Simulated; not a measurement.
# V_C (−1) in a 54-atom cell of SiC (F-43m), part 2 of 2

One charge state (−1) of a vacancy in SiC (F-43m), run in a cell of 54 host atoms with 1 C taken out.

Plane-wave PAW DFT, r2SCAN; relaxation and single points of a defect supercell at fixed charge in a uniform background.

So far: The starting structure; Relaxation, r2SCAN.

### Step 2. Relaxation, r2SCAN (continued)

Level of this step: plane-wave PAW DFT, r2SCAN; relaxation of all atoms of a defect supercell at fixed charge in a uniform background; PAW set soft_1.

Relaxation path:

| step | energy less that of the first step (eV) | largest force component (eV/Å) |
| --- | --- | --- |
| 1 | 0.0000 | 2.4515 |
| 2 | -1.6554 | 1.4217 |
| 3 | -2.2630 | 0.2760 |
| 4 | -2.2928 | 0.0758 |
| 5 | -2.2948 | 0.0479 |
| 6 | -2.2956 | 0.0313 |
| 7 | -2.2935 | 0.0948 |
| 8 | -2.2966 | 0.0141 |

Relaxation step 7 was tried and not accepted.

The atoms that moved most (Å, from the sites as typed, ahead of the random displacement, the mean shift of all atoms taken out):

| atom | dx | dy | dz | length |
| --- | --- | --- | --- | --- |
| Si28 | -0.080 | -0.081 | 0.101 | 0.152 |
| Si32 | -0.056 | 0.069 | -0.091 | 0.127 |
| Si44 | 0.069 | -0.056 | -0.090 | 0.126 |
| Si27 | 0.068 | 0.067 | 0.078 | 0.124 |
| C24 | 0.001 | -0.010 | 0.015 | 0.017 |
| C12 | -0.009 | 0.000 | 0.014 | 0.017 |
| C43 | 0.009 | 0.005 | -0.013 | 0.017 |
| C31 | 0.004 | 0.009 | -0.013 | 0.017 |

The largest force component ends at 0.0141 eV/Å, within the tolerance of 0.02 eV/Å. The energy fell by 2.30 eV, counted from the randomly displaced start.

Neighbours of the ideal centre at the end:

| atom | distance (Å) |
| --- | --- |
| Si28 | 1.677 |
| Si44 | 1.703 |
| Si27 | 1.708 |
| Si32 | 1.709 |
| C24 | 2.968 |
| C43 | 2.972 |
| C12 | 2.972 |
| C31 | 2.976 |
| C22 | 2.978 |
| C45 | 2.978 |
| C29 | 2.981 |
| C33 | 2.982 |
| C10 | 2.983 |
| C26 | 2.989 |
| C39 | 2.991 |
| C16 | 2.999 |

### Step 3. Single point

This run also reports how far each state near the gap is spread, and the spin density at the nuclei.

qm1_M1.point/input.yaml reads:

```yaml
crystal:
  checkpoint: "../qm1_M1.relax.run"
  host: checkpoint
total_charge: -1
basis:
  ecutwfc: 500
  xc_grid: 2
hamiltonian:
  xc: r2scan
  pseudopotentials: { kind: paw, paw: { folder: soft_1 } }
kpoints:
  mp_grid: { grid: [2, 2, 2], shift: [0.5, 0.5, 0.5] }
magnetization:
  spin_polarized: true
  initial_magnetization: 1
  spin_locking: { lock_magnetization: hard }
scf:
  occupations: { method: fixed }
  max_iter: 60
output:
  forces: true
  eigenvalues: true
  charged_corrections:
    epsilon: 7.06
    static_epsilon: 10.43
    defect_position: [0.416667, 0.416667, 0.416667]
  eigenstates: { localisation: true }
  populations: true
  efg: {}
  band_densities: [{ bands: [v1, v1] }, { bands: [c1, c1] }]
  write_density: true
  write_potential: true
  volumetric_format: npy
  elf: true
checkpoint:
  read: "../qm1_M1.relax.run"
  write: "../qm1_M1.point.run"
  compress: false
  write_wavefunctions: false
  write_every: 100000
```

Started as:

```
> dft run input.yaml --threads 4 --pin off --max-ram 7536MiB --backend cpu --events-out ev --progress --plain --runs-dir out
```

Numbers of over 12 decimals in the logs are rounded to 6 here.

The log of the run:

```text
[...]
crystal.checkpoint: the structure is that of <dir>, a `relax` run, at its step 8: its result, under r2scan at a charge of -1 e; 53 atoms read, 0 with a starting moment; crystal.structure_sha256 for this input is
[...]
Crystal: 53 atoms, lattice volume = 509.401 Å³
Basis set: ecut = 500 eV, 12939 PW (Γ), exchange–correlation on 144×144×144 points (8 copies of the dense FFT grid, shifted against one another)
Bands: 160, of which v1, the nominal top of the filled ones, is band 107 counted from 1 (106 counted from 0)
Symmetry: 1 space group operations
[...]
k-points: 4 of 8 (time reversal used)
[...]
Stability of the state it starts from, as read at its close in the collinear treatment: not read, because the mixer in use, unlike msr1, does not test its closes by its own steps (another_mixer); its run was given moments
Starting moments: Σ|m| = 1 μB on 53 of 53 sites; this step starts from the density that it was given
[...]
SCF iter   1: F=—  HF=-23793.540487 eV  |F-HF|=—  |Δ(HF+E_count)|=         —  Δρ=7.17e-7 (↑7.17e-7 ↓6.91e-7)  dr2=7.29e-9  dr2_τ=2.95e-11  dr2_m=5.56e-11  M=1.000 μB ∫|m|=1.993 μB  β_m=1.20  ethr=1.08e-11  ⟨swp⟩=3.5  Hψ=2990  notcnv=0
[...]
SCF iter   2: F=-23793.540487 eV  HF=-23793.540487 eV  |F-HF|=2.73e-9  |Δ(HF+E_count)|=   2.45e-9  Δρ=5.40e-7 (↑5.40e-7 ↓5.25e-7)  dr2=4.08e-9  dr2_τ=1.65e-11  dr2_m=1.15e-11  M=1.000 μB ∫|m|=1.993 μB  ethr=3.42e-12  ⟨swp⟩=7.8  Hψ=5925  notcnv=0
SCF 1 converged in 2 iterations: F = -23793.540487 eV  dr2 = 4.08e-9
[...]
this state was not tested for a lower state beside it, because the mixer in use, unlike msr1, does not test its closes by its own steps (another_mixer; see scf.mixing.algorithm and scf.lower_state_search)
SCF converged after 2 iterations
Magnetization: 1.0000 μB (107.0000 up, 106.0000 down)
Absolute magnetization: 1.9998 μB (∫|ρ↑−ρ↓|, with the PAW one-centre terms)
[...]
Per-site moments (μB) at R_I (Å): [(-1.2240757597214402e-5, 0.754640), (-0.000177683, 0.754301), (0.00813685, 0.753799), [... 50 left out ...]
Free energy (F): -23793.540487 eV
[...]
Internal energy: -23793.540487 eV  (E = F + TS)
E sigma→0 (E₀):  -23793.540487 eV
Fermi energy:    12.469767 (↑ 12.469767, ↓ 12.404058) eV
[...]
--- Forces (eV/Å), atoms counted from 1 ---
  atom   1  Si    -0.00194701    -0.00018475    -0.00061874
  atom   2  C      0.00227183     0.00012793     0.00136619
  [... 9 atoms left out ...]
  atom  12  C      0.00725672    -0.00015070     0.00033131
  [... 9 atoms left out ...]
  atom  22  C     -0.00517023     0.00339325    -0.00052690
  [... 1 atom left out ...]
  atom  24  C     -0.00119147     0.01426113    -0.00177834
  [... 2 atoms left out ...]
  atom  27  Si     0.00014521    -0.00112652    -0.01173960
  atom  28  Si    -0.00140979    -0.00255511    -0.00197024
  [... 2 atoms left out ...]
  atom  31  C      0.00186334     0.00022286    -0.00266323
  atom  32  Si    -0.00511571     0.00276398     0.00972281
  [... 10 atoms left out ...]
  atom  43  C     -0.00469586     0.00206052    -0.00169742
  atom  44  Si     0.00463641     0.00048557     0.00843841
  atom  45  C     -0.00079825     0.00265788     0.00006220
  [... 8 atoms left out ...]
  max |Σ_I F_I| component: 6.03e-3 eV/Å
--- PAW observables at the nuclei: V_zz in 10²¹ V/m², potentials from the cell's mean, atoms counted from 1 ---
  [... 22 lines on atoms farther from the defect left out ...]
  atom  12  C  V_zz =    +0.846313   η = 0.2274   by run symmetry: allowed
            electrostatic potential = -420.196435 V   contact ρ = 865.698435 e/Å³   contact ρ_s (e/Å³): all electrons -0.032982, valence -0.021887
  [... 18 lines on atoms farther from the defect left out ...]
  atom  22  C  V_zz =    +0.610438   η = 0.1946   by run symmetry: allowed
[...]
atom  24  C  V_zz =    +0.849372   η = 0.2254   by run symmetry: allowed
[...]
atom  27  Si V_zz =    +1.334702   η = 0.0419   by run symmetry: allowed
[...]
atom  28  Si V_zz =    +1.768156   η = 0.1064   by run symmetry: allowed
[...]
atom  31  C  V_zz =    +0.854395   η = 0.1687   by run symmetry: allowed
[...]
atom  32  Si V_zz =    +1.085050   η = 0.3412   by run symmetry: allowed
[...]
atom  43  C  V_zz =    +0.851909   η = 0.1687   by run symmetry: allowed
[...]
atom  44  Si V_zz =    +1.067990   η = 0.3386   by run symmetry: allowed
[...]
atom  45  C  V_zz =    +0.606620   η = 0.2220   by run symmetry: allowed
[...]
--- Charged-cell corrections in eV (Makov–Payne, q = -1.000 e, ε = 7.060 of the electrons, 10.430 with the ions) ---
[...]
E_corr1          = +0.368811  (monopole, q²α_M/2εL)
  F Makov-Payne    = n/a  (the rows are of the electrons' constant alone; dft place-levels tells what screens the charge)
[...]
--- Band table (eV; the first three rows and the last of 8) ---
[...]
[... further k-points left out ...]
--- Löwdin populations: 53 sites ---
  site symbol       q [e]    m [muB]
     0     Si      2.9011     0.0002
     1      C      5.0365    -0.0002
  [... 9 atoms left out ...]
    11      C      5.0076     0.0111
  [... 9 atoms left out ...]
    21      C      5.0130     0.0091
  [... 1 atom left out ...]
    23      C      5.0074     0.0110
  [... 2 atoms left out ...]
    26     Si      3.2932     0.1907
    27     Si      3.2861     0.1251
  [... 2 atoms left out ...]
    30      C      5.0039     0.0108
    31     Si      3.2996     0.1485
  [... 10 atoms left out ...]
    42      C      5.0040     0.0108
    43     Si      3.3001     0.1497
    44      C      5.0132     0.0127
  [... 8 atoms left out ...]
  spilling = 0.011212 (of n_electrons = 213.000000)
--- Band densities, each state counted as filled ---
  window                                       electrons  max residual (eV)  cut levels
  bands: [v1, v1]                    1.000000 + 1.000000             2.4e-5           0
  bands: [c1, c1]                    1.000000 + 1.000000             1.1e-4           0
```

It took 21 s on 4 threads of Intel Xeon 6975P-C (Granite Rapids), shared host; peak memory 2.5 GiB.

States next to the filling edge at the first k-point, on the run's own zero (eigenstates.tsv). The participation number counts the atoms that a state is spread over, of 53; bands count from 0.

| spin | band | energy (eV) | occupation | participation | largest share on | share |
| --- | --- | --- | --- | --- | --- | --- |
| down | 100 | 9.588 | 1.00 | 37.3 | C53 | 0.05 |
| down | 101 | 9.750 | 1.00 | 32.3 | C53 | 0.06 |
| down | 102 | 9.751 | 1.00 | 32.5 | C53 | 0.06 |
| down | 103 | 10.176 | 1.00 | 34.9 | C49 | 0.04 |
| down | 104 | 10.185 | 1.00 | 35.4 | C6 | 0.04 |
| down | 105 | 12.404 | 1.00 | 13.1 | Si27 | 0.17 |
| down | 106 | 13.198 | 0.00 | 22.5 | Si28 | 0.13 |
| down | 107 | 13.293 | 0.00 | 38.7 | Si28 | 0.07 |
| down | 108 | 13.296 | 0.00 | 47.4 | Si44 | 0.04 |
| down | 109 | 13.536 | 0.00 | 14.2 | Si32 | 0.15 |
| down | 110 | 13.633 | 0.00 | 41.3 | Si27 | 0.07 |
| up | 101 | 9.726 | 1.00 | 32.8 | C53 | 0.06 |
| up | 102 | 9.732 | 1.00 | 32.2 | C53 | 0.06 |
| up | 103 | 10.158 | 1.00 | 34.6 | C41 | 0.05 |
| up | 104 | 10.166 | 1.00 | 34.8 | C49 | 0.04 |
| up | 105 | 12.039 | 1.00 | 11.1 | Si27 | 0.21 |
| up | 106 | 12.470 | 1.00 | 10.4 | Si44 | 0.18 |
| up | 107 | 13.145 | 0.00 | 45.6 | Si28 | 0.05 |
| up | 108 | 13.256 | 0.00 | 42.1 | Si28 | 0.07 |
| up | 109 | 13.425 | 0.00 | 28.3 | Si28 | 0.10 |
| up | 110 | 13.593 | 0.00 | 39.9 | Si27 | 0.07 |
| up | 111 | 14.040 | 0.00 | 48.8 | Si28 | 0.03 |

Under r2SCAN at the first k-point of a 2×2×2 shifted mesh, the highest filled state is spin up, spread over 10 of 53 atoms, and the lowest empty one, 0.68 eV above it, is spin up, spread over 46 of 53 atoms.

Valence electrons by atom (Löwdin), nearest atoms first, with the excess over far atoms of the same element, which can also hold differences between inequivalent host sites (the log counts sites from 0):

| atom | distance from the centre (Å) | electrons | excess |
| --- | --- | --- | --- |
| Si28 | 1.68 | 3.286 | 0.382 |
| Si44 | 1.70 | 3.300 | 0.396 |
| Si27 | 1.71 | 3.293 | 0.389 |
| Si32 | 1.71 | 3.300 | 0.395 |
| C24 | 2.97 | 5.007 | -0.029 |
| C43 | 2.97 | 5.004 | -0.032 |
| C12 | 2.97 | 5.008 | -0.029 |
| C31 | 2.98 | 5.004 | -0.032 |

The largest moments in the atoms' spheres: C16 0.04, C39 0.04, Si27 0.04, C29 0.04, C26 0.04, Si44 0.03 μB.

Contact couplings A = (2/3) μ0 ge μB gN μN ρs / (2S h), for each element's most abundant magnetic isotope:

| atom | isotope | distance from the centre (Å) | contact spin density (e/Å³) | A (MHz) |
| --- | --- | --- | --- | --- |
| Si27 | 29Si | 1.71 | 1.55 | -203.9 |
| Si44 | 29Si | 1.70 | 1.06 | -139.5 |
| Si32 | 29Si | 1.71 | 1.05 | -137.8 |
| Si28 | 29Si | 1.68 | 0.888 | -117.0 |
| C29 | 13C | 2.98 | 0.336 | 56.1 |
| C26 | 13C | 2.99 | 0.331 | 55.2 |
| C16 | 13C | 3.00 | 0.266 | 44.3 |
| C39 | 13C | 2.99 | 0.266 | 44.3 |
| Si25 | 29Si | 4.60 | 0.301 | -39.6 |
| Si3 | 29Si | 4.60 | 0.192 | -25.2 |

Spin density in the ac plane at fractional y = 0.417, through the centre, with atoms of C within 0.45 Å of it.

Values in units of 1e-2 e/Å³, 13 rows by 16 columns, each cell a mean:
```
-0.2  0.0  0.0  0.0  0.3  1.4  2.3  1.4  0.2  0.0  0.1  0.1 -0.1 -0.2 -0.2 -0.3
-0.3  0.0  0.1  0.1  0.0  0.9  2.3  1.3  0.3  0.0  0.0  0.0  0.0 -0.1 -0.1 -0.2
 0.6  0.4  0.3  0.2  0.6  1.0  2.7  2.0  0.3  0.0  0.0  0.0  0.0  0.0  0.1  0.3
 0.2  0.2  0.4 -0.1  0.1  1.5  4.9  2.2  0.0 -0.1  0.0  0.0  0.1  0.1  0.0  0.0
-0.3  0.0  0.3  0.1  1.4  2.0  0.9  0.9  0.4  0.2  0.2  0.0  0.0  0.0  0.0 -0.2
-0.3  0.0  0.0 -1.1 -0.1  6.9  8.7  3.6  0.6  0.0  0.3  0.2 -0.1  0.0  0.1  0.0
 0.3  0.1  0.1 -1.2 -3.2 -1.2  4.7  5.9  3.2  0.6  0.0  0.6  0.0 -0.1  0.1  0.3
 0.3  0.4  0.1  0.1  1.0  1.5  0.2 -0.4 -0.2 -0.3  0.0  0.4  0.4  0.3  0.2  0.2
-0.2  0.3  0.4 -0.2  2.3  9.0  9.7  3.2 -2.2 -5.2 -1.3  0.4  0.1  0.3  0.5  0.1
-0.1 -0.1  0.1  0.1  0.1  1.5  5.6  5.6  2.3 -1.1 -0.9  0.3 -0.1 -0.1  0.1  0.1
 0.0  0.0  0.0  0.1  0.5  1.5  1.5  0.6  0.7  0.3  0.1  0.4 -0.1 -0.2 -0.1  0.0
 0.1  0.0  0.0  0.0  0.0  0.5  3.8  2.9  0.4  0.0  0.0  0.4  0.2  0.2  0.1  0.0
 0.0  0.0  0.0  0.0  0.3  1.2  3.1  1.5  0.2  0.3  0.3  0.5  0.3  0.5  0.4  0.1
```
Columns run along a (9.0 Å), rows up along c (9.0 Å). Atoms in or near the plane, at fractional coordinates: C at (0.08, 0.08), C at (0.08, 0.42), C at (0.08, 0.75), C at (0.42, 0.08), C at (0.42, 0.75), C at (0.75, 0.09), C at (0.75, 0.42), C at (0.75, 0.75).

ELF in the ac plane at fractional y = 0.417, through the centre, with atoms of C within 0.45 Å of it. It is the smooth field of the valence electrons, not physical close to the nuclei.

Values, 13 rows by 16 columns, each cell a mean:
```
0.44 0.56 0.52 0.55 0.36 0.37 0.55 0.52 0.54 0.44 0.31 0.50 0.53 0.50 0.52 0.32
0.82 0.62 0.21 0.10 0.44 0.81 0.72 0.33 0.10 0.26 0.74 0.80 0.48 0.13 0.16 0.59
0.65 0.51 0.61 0.27 0.41 0.73 0.49 0.60 0.40 0.29 0.69 0.56 0.55 0.53 0.24 0.57
0.80 0.35 0.63 0.74 0.43 0.78 0.49 0.47 0.83 0.50 0.69 0.68 0.35 0.79 0.64 0.54
0.54 0.70 0.65 0.75 0.47 0.46 0.74 0.66 0.71 0.53 0.29 0.64 0.68 0.70 0.66 0.27
0.70 0.47 0.21 0.29 0.53 0.60 0.61 0.41 0.19 0.29 0.64 0.66 0.37 0.18 0.22 0.54
0.76 0.69 0.47 0.23 0.43 0.59 0.59 0.51 0.31 0.30 0.69 0.73 0.65 0.34 0.16 0.57
0.68 0.21 0.63 0.69 0.57 0.64 0.40 0.44 0.66 0.55 0.74 0.49 0.27 0.74 0.51 0.59
0.72 0.74 0.72 0.80 0.48 0.55 0.66 0.50 0.69 0.54 0.49 0.76 0.68 0.79 0.73 0.34
0.51 0.45 0.35 0.32 0.36 0.55 0.62 0.45 0.38 0.52 0.56 0.49 0.36 0.33 0.35 0.42
0.85 0.72 0.33 0.09 0.41 0.80 0.80 0.50 0.15 0.30 0.74 0.81 0.59 0.20 0.14 0.61
0.62 0.28 0.65 0.46 0.46 0.73 0.30 0.52 0.58 0.34 0.70 0.42 0.38 0.68 0.36 0.60
0.82 0.58 0.70 0.83 0.43 0.74 0.69 0.58 0.86 0.56 0.59 0.81 0.54 0.80 0.72 0.44
```
Columns run along a (9.0 Å), rows up along c (9.0 Å). Atoms in or near the plane, at fractional coordinates: C at (0.08, 0.08), C at (0.08, 0.42), C at (0.08, 0.75), C at (0.42, 0.08), C at (0.42, 0.75), C at (0.75, 0.09), C at (0.75, 0.42), C at (0.75, 0.75).

Valence density in the ac plane at fractional y = 0.417, through the centre, with atoms of C within 0.45 Å of it. It is the smooth field of the valence electrons, not physical close to the nuclei.

Ten even steps from '_' (0.1 e/Å³) to '@' (1.7 e/Å³), each cell a mean:
```
..::::::::::......::::::::::::......::::::::::..__
......______..........______............____......
--::..________..----::________..::--::..______..::
++++--..______..==**==::______..--**++--________::
**@@%%==..____..++@@%%++::____..--%%@@##--..____::
**@@@@%%==..__..==@@@@@@++::....--%%@@@@##--....::
++%%@@@@**--....--##@@@@%%==::..--**@@@@@@++::..::
--++**##++--::..::==**##**==::....--++****++--....
..::::::::::::....::::::::::::......::::::::::..__
......____..............____............____......
----..________........________..::--::..______..::
++**==..________......________..--**++--________::
**@@%%==..________....________..==%%@@##--..____::
**@@@@%%==........______........--%%@@@@**--....::
++%%@@@@**--::......____........--**@@@@@@++::..::
--++**##++--::........__........::--++****++--....
..::::::::::..........____..........::::::::::..__
......______..........______..........______......
----..________..----::..______..----::..______..::
++**==..______..==**==::______..--++++::________::
**@@%%==..____..++%%%%++::____..==##@@##--..____::
**@@@@%%==....::++@@@@@@++::....--%%@@@@##--....::
++%%@@@@**--....--##@@@@%%==::..--**@@@@@@++::..::
--++**##++--::..::==******==::....--++****==--....
```
Columns run along a (9.0 Å), rows up along c (9.0 Å). Atoms in or near the plane, at fractional coordinates: C at (0.08, 0.08), C at (0.08, 0.42), C at (0.08, 0.75), C at (0.42, 0.08), C at (0.42, 0.75), C at (0.75, 0.09), C at (0.75, 0.42), C at (0.75, 0.75).

From the caveats of place-levels on the r2SCAN run of this state at a 2×2×2 shifted mesh, each cut to its opening words:

- charge −1 (1 μB): a band-filling correction moves a carrier to the host's band edge, which changes its energy by -0.378 eV
- charge −1 (1 μB): flagged: stability check not made

### Step 4. Summary of results

| Item | Value |
| --- | --- |
| charge | −1 |
| total moment | 1.00 μB, locked in the input |
| energy gained in the first finished relaxation of this state as set up | 2.30 eV, from the randomly displaced start |
| largest displacement from the ideal sites | 0.15 Å |
| atoms nearest to the centre | Si 1.68, Si 1.70, Si 1.71, Si 1.71, C 2.97, C 2.97, C 2.97, C 2.98, C 2.98, C 2.98, C 2.98, C 2.98, C 2.98, C 2.99 Å |
| highest filled state at the first k-point | spin up, spread over 10 of 53 atoms |
| lowest empty state at the first k-point | 0.68 eV above it, spin up, spread over 46 of 53 atoms |

In words: At charge −1 the cell relaxes by 2.30 eV from its start (a figure that depends in part on that start) in its first finished relaxation; after the last one (r2SCAN) atoms stand up to 0.15 Å from the ideal sites; at the first k-point the highest filled state is spread over 10 of 53 atoms and the lowest empty one lies 0.68 eV above it. place-levels (r2SCAN) holds charge −1 at 1 μB, and puts (0/−1) at 2.00 eV (with band filling) (no change of the lowest state) and (−1/−2) at 1.91 eV (with band filling) (no change of the lowest state) above the valence top, with a gap of 1.64 eV. The energy fell by 2.297 eV from the randomly displaced start; against the sites as typed, Si28 ends farthest off, by 0.15 Å, once the mean shift is taken out. Against a neutral run at the same places, place-levels reads the difference in charge as narrow (1.22 Å where it is widest against the cell, wide from 1.27 Å); the carrier so read can be that of either run. Under r2SCAN at a 2×2×2 shifted mesh, the place-levels run that reads this state adds a band-filling term of -0.38 eV, which it does where it finds carriers beyond a band edge of the host. Under r2SCAN the spin or a carrier reads as spread out; as far as it is, those hyperfine couplings shrink as the cell grows and aren't those of a centre alone. Keep in mind: the images are only 9.0 Å apart; r2SCAN makes the gap too small and tends to spread out bound carriers.

[Logs are printed without paths, hosts, clocks, repeated set-up lines and the standing remarks that a program may print on its own settings, such as how far it seeks lower states.]

[Hosts, paths, dates, database ids (printed as entryN), source tags and the programs' standing remarks are cut or masked in the printed files.]

[A defect's name tells the site on which it was built; relaxed atoms can leave that site.]

[For some hosts the program warned that the k-mesh of the response run may be too coarse for force constants and the static dielectric constant; such warnings are not shown here.]
